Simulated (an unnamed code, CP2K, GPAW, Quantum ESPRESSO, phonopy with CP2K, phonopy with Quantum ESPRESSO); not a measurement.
# Li2O (Fm-3m once relaxed): frozen phonons in the unit cell

Aim: the zone-centre modes of Li2O (Fm-3m once relaxed) from the forces on displaced atoms, in more than one program.

Program: the unnamed code. Level of theory: DFT LDA, scalar-relativistic, plane waves, PAW (first level). Results are calculated unless marked as measured.

### 1. Set-up

It takes space group R-3m (No. 166, trigonal). Conventional cell: a = 3.624 Å, b = 3.624 Å, c = 7.970 Å, α = 90.00°, β = 90.00°, γ = 120.00°. Li has 4 O at 1.99 to 2.20 Å nearest. O has 8 Li at 1.99 to 2.20 Å nearest. Farther neighbours and most contacts between anions are not listed.

As a file:

```cif
data_structure
_symmetry_space_group_name_H-M 'P 1'
_symmetry_Int_Tables_number 1
_cell_length_a 3.3817
_cell_length_b 3.3817
_cell_length_c 3.3817
_cell_angle_alpha 64.800
_cell_angle_beta 64.800
_cell_angle_gamma 64.800
_cell_volume 30.22
loop_
_atom_site_label
_atom_site_type_symbol
_atom_site_fract_x
_atom_site_fract_y
_atom_site_fract_z
_atom_site_occupancy
Li1 Li 0.25000 0.25000 0.25000 1
Li2 Li 0.75000 0.75000 0.75000 1
O3 O 0.00000 0.00000 0.00000 1
```

### 2. A probe with smearing

A cheap run with smearing and empty bands tells whether the crystal has a gap, which sets the smearing width and the k meshes later on.

Input file input.yaml:

```yaml
crystal:
  lattice:
    - [1.812, 1.04615869, 2.65666667]
    - [-1.812, 1.04615869, 2.65666667]
    - [0.0, -2.09231738, 2.65666667]
  atoms:
    - { symbol: Li, position: [0.25, 0.25, 0.25] }
    - { symbol: Li, position: [0.75, 0.75, 0.75] }
    - { symbol: O, position: [0.0, 0.0, 0.0] }
kpoints:
  mp_grid: { grid: [6, 6, 6] }
hamiltonian:
  xc: lda
scf:
  occupations: { method: gaussian, width: 0.1 }
output:
  forces: true
  stress: true
  eigenvalues: true
```

Launch:

```
dft run input.yaml --threads 4 --pin off --max-ram 9216MiB --backend cpu --events-out ev --progress --plain --runs-dir out
```

Numbers of over 12 decimals in the logs are rounded to 6 here.

The log of the run:

```text
Engine: dft, x86_64-unknown-linux-gnu
Pseudopotentials: kind: paw
Pseudopotential: Li, paw, valence charge 3, recommended cutoff 420 eV (normal), Li.paw
Pseudopotential: O, paw, valence charge 6, recommended cutoff 420 eV (normal), O.paw
Functional definition: SPW92
  exchange = slater_x
  correlation = pw_c
Crystal: 3 atoms, lattice volume = 30.216 Å³
Basis set: ecut = 420 eV, 597 PW (Γ)
Bands: 10, of which v1, the nominal top of the filled ones, is band 6 counted from 1 (5 counted from 0)
Symmetry: 12 space group operations
Space group: R-3m (ITA 166), of the structure as read, at distance tolerance 3.1e-5 Å
k-points: 32 of 216
Non-local potential: Li, projectors of the file, l = 0: 3, l = 1: 2, l = 2: 1
Non-local potential: O, projectors of the file, l = 0: 2, l = 1: 2, l = 2: 1
PAW form: soft (Blöchl's): semilocal exchange-correlation on the pseudo side does not see the compensation charge
[...]
Σ components = -961.429992   (vs F -961.429992, Δ=0.00e0)
--- Forces (eV/Å), atoms counted from 1 ---
  atom   1  Li    -0.00000000     0.00000000    -0.16461754
  atom   2  Li     0.00000000    -0.00000000     0.16461754
  atom   3  O     -0.00000000     0.00000000    -0.00000000
  max |Σ_I F_I| component: 2.78e-17 eV/Å
--- Stress (GPa, compression-positive) ---
      -16.477034       0.000000      -0.000000
        0.000000     -16.477034       0.000000
       -0.000000       0.000000     -11.071058
  P = ⅓ Tr σ = -14.6750 GPa (-146.750 kbar)
--- Band table (eV; the first three rows and the last of 32) ---
  k-point 0: bands = ["-40.9745", "-40.7881", "-13.4777", "1.2947", "1.2947", "1.4231", "5.0957", "11.2355", "11.2355", "13.3971"]
  k-point 1: bands = ["-40.9606", "-40.7993", "-13.4372", "0.5584", "1.2317", "1.3115", "5.8179", "11.2397", "11.5707", "13.4240"]
  k-point 2: bands = ["-40.9237", "-40.8307", "-13.3520", "-0.5656", "1.1169", "1.1244", "7.2803", "10.5476", "11.9794", "13.1755"]
  k-point 31: bands = ["-40.8730", "-40.8714", "-13.2325", "-0.9550", "0.7728", "0.7728", "9.2960", "9.5310", "11.2009", "11.2009"]
[key lines of the parts left out:]
SCF converged after 6 iterations
Free energy (F): -961.429992 eV
Fermi energy:    3.259369 eV
```

It took 9.2 s on 4 threads of Intel Xeon Platinum 8488C (Sapphire Rapids), shared host; peak memory 0.32 GiB; 2.8 s of CPU time.

Numbers from this step:

```yaml
pressure: -14.68 GPa
gap_on_the_k_mesh: 3.673 eV
volume_per_atom: 10.07 Å³
```

A gap of 3.7 eV opens on this mesh, so the crystal is taken as an insulator; the start stands at -15 GPa.

### 3. Rough relaxation

The start is far from rest, so a first relaxation with loose thresholds takes it most of the way.

input.yaml: that of step 2 with these lines changed.

```diff
@@ -19 +19,6 @@
   eigenvalues: true
+relax:
+  adjacent_minimum: "off"
+  f_tol: 0.05
+  max_steps: 80
+  cell: { stress_tol: 0.5 }
```

The log of the run:

```text
[...]
Crystal: 3 atoms, lattice volume = 30.216 Å³
Basis set: ecut = 420 eV, 597 PW (Γ)
Bands: 10, of which v1, the nominal top of the filled ones, is band 6 counted from 1 (5 counted from 0)
Symmetry: 12 space group operations
[...]
k-points: 32 of 216
[...]
SCF iter   1: F=—  HF=-961.453337 eV  |F-HF|=—  |Δ(HF+E_count)|=         —  Δρ=1.43e-2  dr2=5.72e-2  ethr=1.77e-3  ⟨swp⟩=3.8  Hψ=1765  notcnv=0
[...]
SCF iter   6: F=-961.429992 eV  HF=-961.429992 eV  |F-HF|=3.75e-12  |Δ(HF+E_count)|=  7.28e-10  Δρ=5.63e-7  dr2=6.52e-11  ethr=9.67e-11  ⟨swp⟩=2.0  Hψ=953  notcnv=0
SCF 1 converged in 6 iterations: F = -961.429992 eV  dr2 = 6.52e-11
[...]
--- Forces (eV/Å), atoms counted from 1 ---
  atom   1  Li     0.00000000     0.00000000     0.00017597
  atom   2  Li     0.00000000    -0.00000000    -0.00017597
  atom   3  O      0.00000000     0.00000000     0.00000000
  max |Σ_I F_I| component: 1.85e-17 eV/Å
--- Stress (GPa, compression-positive) ---
       -0.006921      -0.000000      -0.000000
       -0.000000      -0.006921       0.000000
       -0.000000      -0.000000      -0.009657
  P = ⅓ Tr σ = -0.0078 GPa (-0.078 kbar)
--- Band table (eV; the first three rows and the last of 32) ---
[...]
--- Relaxed structure (6 steps of the walk, 6 accepted, 2 SCFs on fresh bases) ---
  F+E_penalty+E_count = -961.92098519 eV   max|allowed force component| = 1.760e-4 eV/Å   (the final SCF, on the basis selected at the relaxed cell)
  cell:  # Å, volume = 22.6876 Å³
    - [1.588794, 0.917291, 2.594549]
    - [-1.588794, 0.917291, 2.594549]
    - [0, -1.834581, 2.594549]
  atoms:
    - { symbol: Li, position: [0.249997, 0.249997, 0.249997] }
    - { symbol: Li, position: [0.750003, 0.750003, 0.750003] }
    - { symbol: O, position: [0, 0, 0] }
[key lines of the parts left out:]
SCF converged after 7 iterations
Free energy (F): -961.920985 eV
Fermi energy:    5.623710 eV
```

Run time: 1.7 s. Hardware: 4 threads; peak memory 0.33 GiB; 4.8 s of CPU time.

The steps of the relaxation:

```csv
step,energy less that of the first step (eV),largest force component (eV/Å),pressure (GPa),volume (Å³)
1,0.0000,0.1646,-14.68,30.22
2,-0.2917,0.0617,-10.79,27.08
3,-0.4755,0.0266,-3.85,23.95
4,-0.4959,0.0602,2.14,22.36
5,-0.4994,0.0015,0.05,22.83
6*,-0.4906,0.0018,-0.60,22.83
7,-0.4916,0.0002,0.03,22.69
8*,-0.4910,0.0002,-0.01,22.69
```

Relaxation steps marked * repeat the geometry before them on a plane-wave basis chosen anew for their cell, so energy and pressure can jump there.

The run keeps the 12 symmetry operations that it works with, so distortions that break them were not tested.

```csv
cell as run,before,after,change
a (Å),3.382,3.178,-6.0 %
b (Å),3.382,3.178,-6.0 %
c (Å),3.382,3.178,-6.0 %
α (°),64.80,60.00,-7.4 %
β (°),64.80,60.00,-7.4 %
γ (°),64.80,60.00,-7.4 %
volume (Å³/atom),10.07,7.56,-24.9 %
```

The relaxed structure:

```
Li O
1.0
     1.58879    0.91729    2.59455
    -1.58879    0.91729    2.59455
     0.00000   -1.83458    2.59455
Li O
2 1
Direct
  0.25000 0.25000 0.25000
  0.75000 0.75000 0.75000
  0.00000 0.00000 0.00000
```

Worked out from the results:

```yaml
pressure: -0.007833 GPa
gap_on_the_k_mesh: 4.959 eV
volume_per_atom: 7.563 Å³
```

### 4. Relaxing the cell and atoms

Harmonic phonons need atoms free of forces, and the cell at zero pressure is wanted, so the reference level first brings cell and atoms to rest.

Input file input.yaml:

```yaml
crystal:
  lattice:
    - [1.588794131, 0.9172907192, 2.5945489587]
    - [-1.588794131, 0.9172907192, 2.5945489587]
    - [0.0, -1.8345814385, 2.5945489587]
  atoms:
    - { symbol: Li, position: [0.2499969163, 0.2499969163, 0.2499969163] }
    - { symbol: Li, position: [0.7500030837, 0.7500030837, 0.7500030837] }
    - { symbol: O, position: [0.0, 0.0, 0.0] }
kpoints:
  mp_grid: { grid: [8, 8, 8] }
hamiltonian:
  xc: lda
scf:
  occupations: { method: gaussian, width: 0.02 }
output:
  forces: true
  stress: true
  eigenvalues: true
  write_density: true
  write_potential: true
  elf: true
  volumetric_format: npy
relax:
  adjacent_minimum: "off"
  f_tol: 0.005
  max_steps: 80
  cell: { stress_tol: 0.05 }
```

The log of the run:

```text
Warning: 36 symmetry operations that the atoms keep within the bar at which the run's group was sought (crystal.symmetry.tolerance 1.0e-5, or twice it) were not taken beside the 12 unitary ones that the detection took (of a slab, those that keep its plane). If the more symmetric cell is meant, write the vectors of crystal.lattice to more decimals, or, with the positions in fractional coordinates, give it by lengths a [...]
[...]
Crystal: 3 atoms, lattice volume = 22.688 Å³
Basis set: ecut = 420 eV, 459 PW (Γ)
Bands: 10, of which v1, the nominal top of the filled ones, is band 6 counted from 1 (5 counted from 0)
Symmetry: 12 space group operations
[...]
k-points: 65 of 512
[...]
SCF iter   1: F=—  HF=-961.945897 eV  |F-HF|=—  |Δ(HF+E_count)|=         —  Δρ=1.68e-2  dr2=5.46e-2  ethr=1.77e-3  ⟨swp⟩=4.7  Hψ=3699  notcnv=0
[...]
SCF iter   6: F=-961.921052 eV  HF=-961.921052 eV  |F-HF|=6.58e-11  |Δ(HF+E_count)|=  4.81e-10  Δρ=8.94e-7  dr2=1.07e-10  ethr=7.46e-11  ⟨swp⟩=3.9  Hψ=2794  notcnv=0
SCF 1 converged in 6 iterations: F = -961.921052 eV  dr2 = 1.07e-10
[...]
relax step   1: F+E_penalty+E_count = -961.92105209 eV  Δ(F+E_penalty+E_count) = +0.000e0 eV  max|allowed force component| = 1.759e-4 eV/Å  Δτ_max = 0.0000 Å  P = -0.005 GPa  Ω = 22.688 Å³  (6 SCF iters, dr2 threshold 1.00e-7 eV, accepted)
[...]
SCF 2 converged in 6 iterations: F = -961.921052 eV  dr2 = 2.31e-19
relax step   2: F+E_penalty+E_count = -961.92105209 eV  Δ(F+E_penalty+E_count) = -5.889e-11 eV  max|allowed force component| = 1.759e-4 eV/Å  Δτ_max = 0.0000 Å  P = -0.005 GPa  Ω = 22.688 Å³  stress off target by 7.07e-3 GPa  SCF on the basis re-selected at this cell (its energy is not comparable with the rows above)  (6 SCF iters)
basis re-selected at this cell: Δ(F+E_penalty+E_count) = -5.889e-11 eV, ΔP = -0.000 GPa vs the last step (what re-selecting the basis moved, of the pressure what is left beyond the Pulay correction that the steps carried, after the strain that the cell walked since its last selection, with what the two solves' SCF thresholds leave and, on support functions, any second-order correction that the steps lacked; it is no  [...]
SCF converged after 6 iterations
Free energy (F): -961.921052 eV
[...]
Internal energy: -961.921052 eV  (E = F + TS)
E sigma→0 (E₀):  -961.921052 eV
Fermi energy:    5.623666 eV
[...]
--- Forces (eV/Å), atoms counted from 1 ---
  atom   1  Li     0.00000000    -0.00000000     0.00017594
  atom   2  Li     0.00000000     0.00000000    -0.00017594
  atom   3  O     -0.00000000     0.00000000    -0.00000000
  max |Σ_I F_I| component: 9.25e-18 eV/Å
--- Stress (GPa, compression-positive) ---
       -0.004346       0.000000       0.000000
        0.000000      -0.004346       0.000000
        0.000000       0.000000      -0.007070
  P = ⅓ Tr σ = -0.0053 GPa (-0.053 kbar)
--- Band table (eV; the first three rows and the last of 65) ---
[...]
--- Relaxed structure (1 steps of the walk, 1 accepted, 1 SCFs on fresh bases) ---
[...]
cell:  # Å, volume = 22.6876 Å³
    - [1.588794, 0.917291, 2.594549]
    - [-1.588794, 0.917291, 2.594549]
    - [0.0, -1.834581, 2.594549]
  atoms:
    - { symbol: Li, position: [0.249997, 0.249997, 0.2499969163] }
    - { symbol: Li, position: [0.7500030837, 0.7500030837, 0.7500030837] }
    - { symbol: O, position: [0.0, 0.0, 0.0] }
```

Elapsed: 0.7 s, on 4 threads; peak memory 0.34 GiB; 2 s of CPU time.

Little changed from the start: no atom moved by 0.005 Å and no cell edge by 0.1 %.

Numbers from this step:

* pressure: -0.005254 GPa

### 5. Tight relaxation

Linear response wants forces and stress near zero, so the relaxation is tightened. Mesh or smearing change with it, which can move the cell a little.

input.yaml, the sections that differ from step 4:

```yaml
scf:
  occupations: { method: fixed }
output:
  forces: true
  stress: true
  eigenvalues: true
relax:
  adjacent_minimum: "off"
  f_tol: 0.001
  max_steps: 60
  cell: { stress_tol: 0.01 }
# crystal, kpoints, hamiltonian: as in step 4
```

The log of the run:

```text
[...]
Crystal: 3 atoms, lattice volume = 22.688 Å³
Basis set: ecut = 420 eV, 459 PW (Γ)
Bands: 10, of which v1, the nominal top of the filled ones, is band 6 counted from 1 (5 counted from 0)
Symmetry: 12 space group operations
[...]
k-points: 65 of 512
[...]
SCF iter   1: F=—  HF=-961.945897 eV  |F-HF|=—  |Δ(HF+E_count)|=         —  Δρ=1.68e-2  dr2=5.46e-2  ethr=1.77e-3  ⟨swp⟩=3.9  Hψ=3193  notcnv=0  defer=88
[...]
SCF iter   6: F=-961.921052 eV  HF=-961.921052 eV  |F-HF|=6.73e-10  |Δ(HF+E_count)|=   2.96e-7  Δρ=2.96e-6  dr2=7.51e-10  ethr=8.33e-10  ⟨swp⟩=5.1  Hψ=2880  notcnv=0
SCF 1 converged in 6 iterations: F = -961.921052 eV  dr2 = 7.51e-10
[...]
relax step   1: F+E_penalty+E_count = -961.92105209 eV  Δ(F+E_penalty+E_count) = +0.000e0 eV  max|allowed force component| = 1.759e-4 eV/Å  Δτ_max = 0.0000 Å  P = -0.005 GPa  Ω = 22.688 Å³  (6 SCF iters, dr2 threshold 1.00e-7 eV, accepted)
[...]
SCF 2 converged in 5 iterations: F = -961.921052 eV  dr2 = 2.10e-14
relax step   2: F+E_penalty+E_count = -961.92105209 eV  Δ(F+E_penalty+E_count) = -1.041e-10 eV  max|allowed force component| = 1.759e-4 eV/Å  Δτ_max = 0.0000 Å  P = -0.005 GPa  Ω = 22.688 Å³  stress off target by 7.07e-3 GPa  SCF on the basis re-selected at this cell (its energy is not comparable with the rows above)  (5 SCF iters)
[...]
SCF converged after 5 iterations
Free energy (F): -961.921052 eV
[...]
Internal energy: -961.921052 eV  (E = F + TS)
E sigma→0 (E₀):  -961.921052 eV
Fermi energy:    3.144386 eV
[...]
--- Forces (eV/Å), atoms counted from 1 ---
  atom   1  Li    -0.00000000    -0.00000000     0.00017594
  atom   2  Li     0.00000000     0.00000000    -0.00017594
  atom   3  O      0.00000000     0.00000000     0.00000000
  max |Σ_I F_I| component: 4.63e-18 eV/Å
--- Stress (GPa, compression-positive) ---
       -0.004345       0.000000       0.000000
        0.000000      -0.004345       0.000000
       -0.000000       0.000000      -0.007069
  P = ⅓ Tr σ = -0.0053 GPa (-0.053 kbar)
--- Band table (eV; the first three rows and the last of 65) ---
[...]
--- Relaxed structure (1 steps of the walk, 1 accepted, 1 SCFs on fresh bases) ---
[...]
cell:  # Å, volume = 22.6876 Å³
    - [1.588794, 0.917291, 2.594549]
    - [-1.588794, 0.917291, 2.594549]
    - [0.0, -1.834581, 2.594549]
  atoms:
    - { symbol: Li, position: [0.249997, 0.249997, 0.2499969163] }
    - { symbol: Li, position: [0.7500030837, 0.7500030837, 0.7500030837] }
    - { symbol: O, position: [0.0, 0.0, 0.0] }
```

The job ended after 0.61 s (4 threads; peak memory 0.33 GiB).

Little changed from the start: no atom moved by 0.005 Å and no cell edge by 0.1 %.

Worked out from the results:

| Item | Value |
| --- | --- |
| pressure | -0.005253 GPa |

The pressure is down to 0.005 GPa, small enough for phonons.

[end of part 1 of 2]

[Host names and launcher messages were left out of these logs when they were recorded.]

[Logs are printed without paths, hosts, clocks, repeated set-up lines and the standing remarks that a program may print on its own settings, such as how far it seeks lower states.]

[Hosts, paths, dates, database ids (printed as entryN), source tags and the programs' standing remarks are cut or masked in the printed files.]

[This study's Quantum ESPRESSO runs used version 7.5.]
